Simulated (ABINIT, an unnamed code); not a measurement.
# ScGa3 (Pm-3m): phonons and their coupling to the electrons, part 2 of 6

Wanted: the coupling constant λ of ScGa3 (Pm-3m) at ambient pressure.

ABINIT 10.8.3; DFT PBEsol, scalar-relativistic, plane waves, PseudoDojo norm-conserving pseudopotentials.

So far. Step 3 (Relaxing the cell and atoms): The volume changes by -3.0 % in this run and stands -3.0 % from the first cell. Step 4 (Ground state): The cell stands at -1.8 GPa: the relaxation ran with a smoothed and higher cutoff, and the difference is a stress of the finite basis. The relaxed cell has a = 4.054 Å (conventional setting).

## Step 5: Zone-centre response

At q = 0 one unit cell holds all displacements. The response is solved for single atoms along the cell's directions, and symmetry skips those that follow from others. The crystal is treated as a metal, which screens a static field, so no field response is asked.

The input, dfpt_gamma.abi:

```

# common to the responses
getwfk_filepath "gso_WFK"
kptopt 2
nqpt 1
qpt 0.0 0.0 0.0
asr 0
chneut 0

# displacements
rfphon 1
rfatpol 1 4
rfdir 1 1 1
tolvrs 1.0d-10
prtwf 0
prtpot 1

# basis, mesh and filling
ecut 36.0
ngkpt 6 6 6
nshiftk 1
shiftk 0.0 0.0 0.0
istwfk *1
occopt 7
tsmear 0.01
nband 35
nstep 100
diemac 1000000.0
prtebands 0
prtgsr 0

# cell and atoms
acell 7.660117589 7.660117589 7.660117589
rprim 
    1.0 0.0 0.0
    0.0 1.0 0.0
    0.0 0.0 1.0
ntypat 2
znucl 21 31
natom 4
typat 1 2 2 2
xred 
    0.0 0.0 0.0
    0.0 0.5 0.5
    0.5 0.0 0.5
    0.5 0.5 0.0
pp_dirpath "./pseudo"
pseudos "Sc.upf, Ga.upf"
```

The run is started by

```sh
OMP_NUM_THREADS=1 mpirun -n 16 abinit dfpt_gamma.abi > dfpt_gamma.log
```

Numbers of over 12 decimals in the logs are rounded to 6 here.

dfpt_gamma.abo, the main output file:

```text
[banners, grids, parts of the stress and lines that vanish by symmetry left out]
- input  file    -> dfpt_gamma.abi
- output file    -> dfpt_gamma.abo
- root for input  files -> dfpt_gammai
- root for output files -> dfpt_gammao

 Symmetries : space group Pm -3 m (#221); Bravais cP (primitive cubic)
================================================================================
 Values of the parameters that define the memory need of the present run (RF).
     intxc =       0      iscf =       7    lmnmax =       6     lnmax =       6
     mgfft =      45  mpssoang =       3    mqgrid =    3001     natom =       4
  nloc_mem =       1    nspden =       1   nspinor =       1    nsppol =       1
      nsym =      48    n1xccc =    2501    ntypat =       2    occopt =       7
   xclevel =       2
-    mband =          35        mffmem =           1         mkmem =           7
-   mkqmem =           7        mk1mem =           7           mpw =        4697
      nfft =       91125          nkpt =         112
- my_mband =          35
================================================================================
================================================================================

--------------------------------------------------------------------------------
------------- Echo of variables that govern the present computation ------------
--------------------------------------------------------------------------------
-
- outvars: echo of selected default values
-   iomode0 =  0 , fftalg0 =312 , wfoptalg0 =  0
-
- outvars: echo of global parameters not present in the input file
-  max_nthreads =    1
-
 -outvars: echo values of preprocessed input variables
 [... echo left out ...]
================================================================================

 chkinp: Checking input parameters for consistency.

[...]
== DATASET  1 ==================================================================
-   mpi_nproc: 16, omp_nthreads: 1 (-1 if OMP is not activated)

--- !DatasetInfo
iteration_state: {dtset: 1, }
dimensions: {natom: 4, nkpt: 112, mband: 35, nsppol: 1, nspinor: 1, nspden: 1, mpw: 4697, }
cutoff_energies: {ecut:  36.0, pawecutdg:  -1.0, }
electrons: {nelect:   5.00000000E+01, charge:   0.00000000E+00, occopt:   7.00000000E+00, tsmear:   1.00000000E-02, }
meta: {optdriver: 1, rfphon: 1, }
...

 mkfilename: getwfk from: gso_WFK

 Real(R)+Recip(G) space primitive vectors, cartesian coordinates (Bohr,Bohr^-1):
 R(1)=  7.6601176  0.0000000  0.0000000  G(1)=  0.1305463  0.0000000  0.0000000
 R(2)=  0.0000000  7.6601176  0.0000000  G(2)=  0.0000000  0.1305463  0.0000000
 R(3)=  0.0000000  0.0000000  7.6601176  G(3)=  0.0000000  0.0000000  0.1305463
 Unit cell volume ucvol=  4.4947580E+02 bohr^3
 Angles (23,13,12)=  9.00000000E+01  9.00000000E+01  9.00000000E+01 degrees
 setup1 : take into account q-point for computing boxcut.

 getcut: wavevector=  0.0000  0.0000  0.0000  ngfft=  45  45  45
         ecut(hartree)=     36.000   => boxcut(ratio)=   2.12667

--- Pseudopotential description ------------------------------------------------
- pspini: atom type   1  psp file is ./pseudo/Sc.upf

- pspini: atom type   2  psp file is ./pseudo/Ga.upf

   4.35594417E+03                                ecore*ucvol(ha*bohr**3)
--------------------------------------------------------------------------------

 ==>  initialize data related to q vector <==

 The list of irreducible perturbations for this q vector is:
    1)    idir= 1    ipert=   1
    2)    idir= 1    ipert=   2
    3)    idir= 2    ipert=   2

[...]
The perturbation idir=   2  ipert=   1 is
 symmetric of a previously calculated perturbation.
 So, its SCF calculation is not needed.

 The perturbation idir=   3  ipert=   1 is
 symmetric of a previously calculated perturbation.
 So, its SCF calculation is not needed.

 The perturbation idir=   3  ipert=   2 is
 symmetric of a previously calculated perturbation.
 So, its SCF calculation is not needed.

 The perturbation idir=   1  ipert=   3 is
 symmetric of a previously calculated perturbation.
 So, its SCF calculation is not needed.

[...]
The perturbation idir=   2  ipert=   4 is
 symmetric of a previously calculated perturbation.
 So, its SCF calculation is not needed.

 The perturbation idir=   3  ipert=   4 is
 symmetric of a previously calculated perturbation.
 So, its SCF calculation is not needed.

--------------------------------------------------------------------------------
 Perturbation wavevector (in red.coord.)   0.000000  0.000000  0.000000
 Perturbation : displacement of atom   1   along direction   1
 Found     8 symmetries that leave the perturbation invariant.

[...]
dfpt_looppert : total number of electrons, from k and k+q
  fully or partially occupied states are    5.000000E+01 and    5.000000E+01.
 Initialisation of the first-order wave-functions :
  ireadwf=   0

--- !BeginCycle
iteration_state: {dtset: 1, }
solver: {iscf: 7, nstep: 100, nline: 4, wfoptalg: 0, }
tolerances: {tolvrs: 1.00E-10, }
...

     iter   2DEtotal(Ha)        deltaE(Ha) residm    vres2
-ETOT  1   7.762496     -4.078E+03 1.090E+01 7.092E+03
 ETOT  2   4.941853     -2.821E+00 2.335E-01 4.965E+02
 ETOT  3   4.718219     -2.236E-01 2.865E-02 5.601E+01
 ETOT  4   4.699266     -1.895E-02 4.063E-03 5.819E-02
 ETOT  5   4.699235     -3.057E-05 2.033E-03 5.034E-03
[...]
At SCF step   11       vres2   =  9.10E-13 < tolvrs=  1.00E-10 =>converged.
[...]
Mean square residual over all n,k,spin=   21.813E-10; max=  14.473E-07

 Thirteen components of 2nd-order total energy (hartree) are
 1,2,3: 0th-order hamiltonian combined with 1st-order wavefunctions
     kin0=   2.83126293E+03 eigvalue=   2.72264972E+02  local=  -1.95062020E+03
 4,5,6: 1st-order hamiltonian combined with 1st and 0th-order wfs
 loc psp =  -4.24320097E+03  Hartree=   1.09279515E+03     xc=  -2.31666368E+02
 note that "loc psp" includes a xc core correction that could be resolved
 7,8,9: eventually, occupation + non-local contributions
    edocc=   5.49638669E+02     enl0=   1.51729896E+03   enl1=  -3.91874724E+03
 1-9 gives the relaxation energy (to be shifted if some occ is /=2.0)
   erelax=  -4.08097410E+03
 10,11,12 Non-relaxation  contributions : frozen-wavefunctions and Ewald
 fr.local=   1.94280528E+03 fr.nonlo=   1.95728220E+03  Ewald=   2.34590524E+02
 13,14 Frozen wf xc core corrections (1) and (2)
 frxc 1  =  -2.53002397E+02  frxc 2 =   2.03997726E+02
 Resulting in :
 2DEtotal=    0.4699232140E+01 Ha. Also 2DEtotal=    0.127872620811E+03 eV
    (2DErelax=   -4.0809741029E+03 Ha. 2DEnonrelax=    4.0856733351E+03 Ha)
    (  non-var. 2DEtotal :    4.6992325103E+00 Ha)

[...]
Perturbation wavevector (in red.coord.)   0.000000  0.000000  0.000000
 Perturbation : displacement of atom   2   along direction   1
 Found     8 symmetries that leave the perturbation invariant.

[...]
dfpt_looppert : total number of electrons, from k and k+q
  fully or partially occupied states are    5.000000E+01 and    5.000000E+01.
 Initialisation of the first-order wave-functions :
  ireadwf=   0

--- !BeginCycle
iteration_state: {dtset: 1, }
solver: {iscf: 7, nstep: 100, nline: 4, wfoptalg: 0, }
tolerances: {tolvrs: 1.00E-10, }
...

     iter   2DEtotal(Ha)        deltaE(Ha) residm    vres2
-ETOT  1   18.844674163044     -3.553E+04 3.725E+01 1.137E+02
[...]
At SCF step   12       vres2   =  1.36E-12 < tolvrs=  1.00E-10 =>converged.
[...]
Mean square residual over all n,k,spin=   31.152E-11; max=  19.364E-08

 Thirteen components of 2nd-order total energy (hartree) are
 1,2,3: 0th-order hamiltonian combined with 1st-order wavefunctions
     kin0=   4.35502977E+04 eigvalue=   1.21886468E+03  local=  -1.42921394E+04
 4,5,6: 1st-order hamiltonian combined with 1st and 0th-order wfs
 loc psp =  -7.08257315E+03  Hartree=   2.70463941E+03     xc=  -6.08948337E+02
 note that "loc psp" includes a xc core correction that could be resolved
 7,8,9: eventually, occupation + non-local contributions
    edocc=   1.20777093E+01     enl0=   2.95894343E+03   enl1=  -6.40048971E+04
 1-9 gives the relaxation energy (to be shifted if some occ is /=2.0)
   erelax=  -3.55437351E+04
 10,11,12 Non-relaxation  contributions : frozen-wavefunctions and Ewald
 fr.local=   3.18484016E+03 fr.nonlo=   3.20010028E+04  Ewald=   2.92445785E+02
 13,14 Frozen wf xc core corrections (1) and (2)
 frxc 1  =  -7.88461568E+02  frxc 2 =   8.56038623E+02
 Resulting in :
 2DEtotal=    0.2130630936E+01 Ha. Also 2DEtotal=    0.579774213603E+02 eV
    (2DErelax=   -3.5543735128E+04 Ha. 2DEnonrelax=    3.5545865759E+04 Ha)
    (  non-var. 2DEtotal :    2.1306312490E+00 Ha)

[...]
Perturbation wavevector (in red.coord.)   0.000000  0.000000  0.000000
 Perturbation : displacement of atom   2   along direction   2
 Found     4 symmetries that leave the perturbation invariant.

--------------------------------------------------------------------------------

--------------------------------------------------------------------------------

 dfpt_looppert : total number of electrons, from k and k+q
  fully or partially occupied states are    5.000000E+01 and    5.000000E+01.
 Initialisation of the first-order wave-functions :
  ireadwf=   0

--- !BeginCycle
iteration_state: {dtset: 1, }
solver: {iscf: 7, nstep: 100, nline: 4, wfoptalg: 0, }
tolerances: {tolvrs: 1.00E-10, }
...

     iter   2DEtotal(Ha)        deltaE(Ha) residm    vres2
-ETOT  1   20.478967199282     -3.550E+04 3.129E+01 3.592E+02
[...]
ETOT 10   3.128327     -1.455E-10 5.134E-06 1.322E-08
 ETOT 11   3.128327     -1.528E-10 4.821E-07 6.057E-11

 At SCF step   11       vres2   =  6.06E-11 < tolvrs=  1.00E-10 =>converged.
[...]
Mean square residual over all n,k,spin=   62.954E-11; max=  48.213E-08

 Thirteen components of 2nd-order total energy (hartree) are
 1,2,3: 0th-order hamiltonian combined with 1st-order wavefunctions
     kin0=   4.35201644E+04 eigvalue=   1.21838024E+03  local=  -1.42881167E+04
 4,5,6: 1st-order hamiltonian combined with 1st and 0th-order wfs
 loc psp =  -7.08031702E+03  Hartree=   2.70287030E+03     xc=  -6.06693272E+02
 note that "loc psp" includes a xc core correction that could be resolved
 7,8,9: eventually, occupation + non-local contributions
    edocc=   1.11444930E+01     enl0=   2.96384301E+03   enl1=  -6.39628681E+04
 1-9 gives the relaxation energy (to be shifted if some occ is /=2.0)
   erelax=  -3.55215925E+04
 10,11,12 Non-relaxation  contributions : frozen-wavefunctions and Ewald
 fr.local=   3.22209698E+03 fr.nonlo=   3.19862341E+04  Ewald=   2.48315716E+02
 13,14 Frozen wf xc core corrections (1) and (2)
 frxc 1  =  -7.88692877E+02  frxc 2 =   8.56766934E+02
 Resulting in :
 2DEtotal=    0.3128327350E+01 Ha. Also 2DEtotal=    0.851261238257E+02 eV
    (2DErelax=   -3.5521592536E+04 Ha. 2DEnonrelax=    3.5524720863E+04 Ha)
    (  non-var. 2DEtotal :    3.1283222011E+00 Ha)

[...]
---- first-order wavefunction calculations are completed ----

 ==> Compute Derivative Database <==

 [... matrices left out ...]
  Phonon wavevector (reduced coordinates) :  0.00000  0.00000  0.00000
 Phonon energies in Hartree :
   2.019122E-05  2.019122E-05  2.019122E-05  6.115046E-04  6.115046E-04
   6.115046E-04  6.136423E-04  6.136423E-04  6.136423E-04  1.162324E-03
   1.162324E-03  1.162324E-03
 Phonon frequencies in cm-1    :
-  4.431460E+00  4.431460E+00  4.431460E+00  1.342098E+02  1.342098E+02
-  1.342098E+02  1.346789E+02  1.346789E+02  1.346789E+02  2.551006E+02
-  2.551006E+02  2.551006E+02

== END DATASET(S) ==============================================================
================================================================================

 -outvars: echo values of variables after computation
            acell      7.6601175890E+00  7.6601175890E+00  7.6601175890E+00 Bohr
           etotal      3.1283273500E+00
            fcart      0.0000000000E+00  0.0000000000E+00  0.0000000000E+00
           strten      0.0000000000E+00  0.0000000000E+00  0.0000000000E+00
================================================================================
```

This step gave:

| Item | Value |
| --- | --- |
| largest acoustic frequency at the zone centre before the sum rule | 4.43 cm⁻¹ |
| highest optical zone-centre mode (no LO-TO term) | 255.1 cm⁻¹ |
| lowest optical zone-centre mode | 134.2 cm⁻¹ |

The acoustic modes at Γ come out as far as 4.4 cm⁻¹ from zero, where they should vanish, a small numerical error.

## Step 6: Phonons on a q mesh

Linear response treats each wavevector of the 2×2×2 mesh in the unit cell; the first-order potentials are kept for the electron-phonon matrix elements.

The input, dfpt_q.abi:

```
ndtset 3

# wavevectors
qpt1 0.5 0.0 0.0
qpt2 0.5 0.5 0.0
qpt3 0.5 0.5 0.5

# displacements
getwfk_filepath "gso_WFK"
getwfq_filepath "gso_WFK"
kptopt 3
nqpt 1
rfphon 1
rfatpol 1 4
rfdir 1 1 1
tolvrs 1.0d-10
prtwf 0
prtpot 1

# basis, mesh and filling
ecut 36.0
ngkpt 6 6 6
nshiftk 1
shiftk 0.0 0.0 0.0
istwfk *1
occopt 7
tsmear 0.01
nband 35
nstep 100
diemac 1000000.0
prtebands 0
prtgsr 0

# cell and atoms
acell 7.660117589 7.660117589 7.660117589
rprim 
    1.0 0.0 0.0
    0.0 1.0 0.0
    0.0 0.0 1.0
ntypat 2
znucl 21 31
natom 4
typat 1 2 2 2
xred 
    0.0 0.0 0.0
    0.0 0.5 0.5
    0.5 0.0 0.5
    0.5 0.5 0.0
pp_dirpath "./pseudo"
pseudos "Sc.upf, Ga.upf"
```

The run is started by

```sh
OMP_NUM_THREADS=1 mpirun -n 16 abinit dfpt_q.abi > dfpt_q.log
```

dfpt_q.abo, the main output file:

```text
[banners, grids, parts of the stress and lines that vanish by symmetry left out]
- input  file    -> dfpt_q.abi
- output file    -> dfpt_q.abo
- root for input  files -> dfpt_qi
[...]
DATASET    1 : space group Pm -3 m (#221); Bravais cP (primitive cubic)
[...]
nfft =       91125          nkpt =         216
[...]
DATASET    2 : space group Pm -3 m (#221); Bravais cP (primitive cubic)
[...]
nfft =       91125          nkpt =         216
[...]
DATASET    3 : space group Pm -3 m (#221); Bravais cP (primitive cubic)
[...]
nfft =       91125          nkpt =         216
[...]
== DATASET  1 ==================================================================
[...]
cutoff_energies: {ecut:  36.0, pawecutdg:  -1.0, }
[...]
Perturbation : displacement of atom   1   along direction   1
[...]
-ETOT  1   24.012525779476     -4.281E+03 1.094E+01 3.003E+05
 ETOT  2   5.241718     -1.877E+01 5.809E-01 1.298E+04
 ETOT  3   4.390776     -8.509E-01 1.340E-01 2.707E+02
 ETOT  4   4.364670     -2.611E-02 5.063E-02 2.339E+00
 ETOT  5   4.363613     -1.057E-03 2.873E-02 8.464E-01
[...]
At SCF step   13       vres2   =  4.49E-12 < tolvrs=  1.00E-10 =>converged.
[...]
Perturbation : displacement of atom   1   along direction   2
[...]
-ETOT  1   7.572704     -4.068E+03 2.556E+01 4.872E+03
[...]
At SCF step   10       vres2   =  3.14E-11 < tolvrs=  1.00E-10 =>converged.
[...]
Perturbation : displacement of atom   2   along direction   1
[...]
-ETOT  1   19.496872393684     -3.583E+04 3.720E+01 2.871E+03
[...]
At SCF step   13       vres2   =  7.30E-11 < tolvrs=  1.00E-10 =>converged.
[...]
Perturbation : displacement of atom   2   along direction   2
[...]
-ETOT  1   20.536500305138     -3.549E+04 3.111E+01 2.689E+02
[...]
At SCF step   13       vres2   =  8.87E-11 < tolvrs=  1.00E-10 =>converged.
[...]
Perturbation : displacement of atom   3   along direction   1
[...]
-ETOT  1   25.541308264724     -3.581E+04 3.123E+01 5.412E+04
[...]
Perturbation : displacement of atom   3   along direction   2
[...]
-ETOT  1   19.127803445622     -3.551E+04 3.729E+01 9.996E+01
[...]
Perturbation : displacement of atom   3   along direction   3
[...]
-ETOT  1   20.285231511481     -3.549E+04 3.113E+01 1.964E+02
[...]
Phonon wavevector (reduced coordinates) :  0.50000  0.00000  0.00000
 Phonon energies in Hartree :
[...]
Phonon frequencies in cm-1    :
-  9.774491E+01  9.774491E+01  1.046031E+02  1.046031E+02  1.305648E+02
-  1.519082E+02  1.585743E+02  1.585743E+02  1.593368E+02  2.090864E+02
-  2.409091E+02  2.409091E+02
[...]
== DATASET  2 ==================================================================
[...]
cutoff_energies: {ecut:  36.0, pawecutdg:  -1.0, }
[...]
Perturbation : displacement of atom   1   along direction   1
[...]
-ETOT  1   12.179355573589     -4.182E+03 1.505E+01 5.292E+04
[...]
Perturbation : displacement of atom   1   along direction   3
[...]
-ETOT  1   6.993556     -4.060E+03 2.540E+01 2.685E+03
[...]
Perturbation : displacement of atom   2   along direction   1
[...]
-ETOT  1   19.003629152181     -3.568E+04 3.716E+01 1.395E+03
[...]
Perturbation : displacement of atom   2   along direction   2
[...]
-ETOT  1   24.533806561074     -3.565E+04 3.110E+01 2.390E+04
[...]
Perturbation : displacement of atom   2   along direction   3
[...]
-ETOT  1   20.499244676154     -3.548E+04 3.113E+01 1.475E+02
[...]
Perturbation : displacement of atom   4   along direction   1
[...]
-ETOT  1   21.362560903212     -3.565E+04 3.132E+01 1.040E+03
[...]
Perturbation : displacement of atom   4   along direction   3
[...]
-ETOT  1   19.133266452143     -3.550E+04 3.737E+01 1.080E+02
[...]
Phonon wavevector (reduced coordinates) :  0.50000  0.50000  0.00000
 Phonon energies in Hartree :
[...]
Phonon frequencies in cm-1    :
-  8.271694E+01  1.200364E+02  1.253576E+02  1.261187E+02  1.261187E+02
-  1.433539E+02  1.433539E+02  1.465377E+02  1.840839E+02  2.212051E+02
-  2.402856E+02  2.402856E+02
[...]
== DATASET  3 ==================================================================
[...]
cutoff_energies: {ecut:  36.0, pawecutdg:  -1.0, }
[...]
Perturbation : displacement of atom   1   along direction   1
[...]
-ETOT  1   11.215284310937     -4.141E+03 1.627E+01 2.681E+04
[...]
Perturbation : displacement of atom   2   along direction   1
[...]
-ETOT  1   18.581158920330     -3.562E+04 3.711E+01 5.428E+02
[...]
At SCF step   11       vres2   =  8.16E-11 < tolvrs=  1.00E-10 =>converged.
[...]
Perturbation : displacement of atom   2   along direction   2
[...]
-ETOT  1   20.927865025127     -3.560E+04 3.114E+01 1.144E+03
[...]
ETOT 11   3.537386      3.347E-10 5.212E+00 8.045E-09
 ETOT 12   3.537386     -2.037E-10 1.486E+00 4.061E-12
 At SCF step   12       vres2   =  4.06E-12 < tolvrs=  1.00E-10 =>converged.
[...]
Phonon wavevector (reduced coordinates) :  0.50000  0.50000  0.50000
 Phonon energies in Hartree :
[...]
Phonon frequencies in cm-1    :
-  5.824407E+01  5.824407E+01  1.237332E+02  1.237332E+02  1.237332E+02
-  1.242476E+02  1.242476E+02  1.242476E+02  1.692829E+02  2.584562E+02
-  2.584562E+02  2.584562E+02
[...]
strten2     0.0000000000E+00  0.0000000000E+00  0.0000000000E+00
           strten3     0.0000000000E+00  0.0000000000E+00  0.0000000000E+00
================================================================================
```

Numbers from this step:

- lowest mode on the q mesh (acoustic ones at the zone centre apart): 58.24 cm⁻¹

Frequencies (cm⁻¹) before the sum rule at the irreducible wavevectors but Γ, which is solved apart; negative means imaginary. Frequencies by wavevector:

```tsv
q (fractions)	star	mode 1	mode 2	mode 3	mode 4	mode 10	mode 11	mode 12
0.5 0 0	3	97.74	97.74	104.6	104.6	209.1	240.9	240.9
0.5 0.5 0	3	82.72	120	125.4	126.1	221.2	240.3	240.3
0.5 0.5 0.5	1	58.24	58.24	123.7	123.7	258.5	258.5	258.5
```

(Part 2 of 6 ends here.)

[Host names and launcher messages were left out of these logs when they were recorded.]

[Logs are printed without paths, hosts, clocks, repeated set-up lines and the standing remarks that a program may print on its own settings, such as how far it seeks lower states.]

[Hosts, paths, dates, database ids (printed as entryN), source tags and the programs' standing remarks are cut or masked in the printed files.]
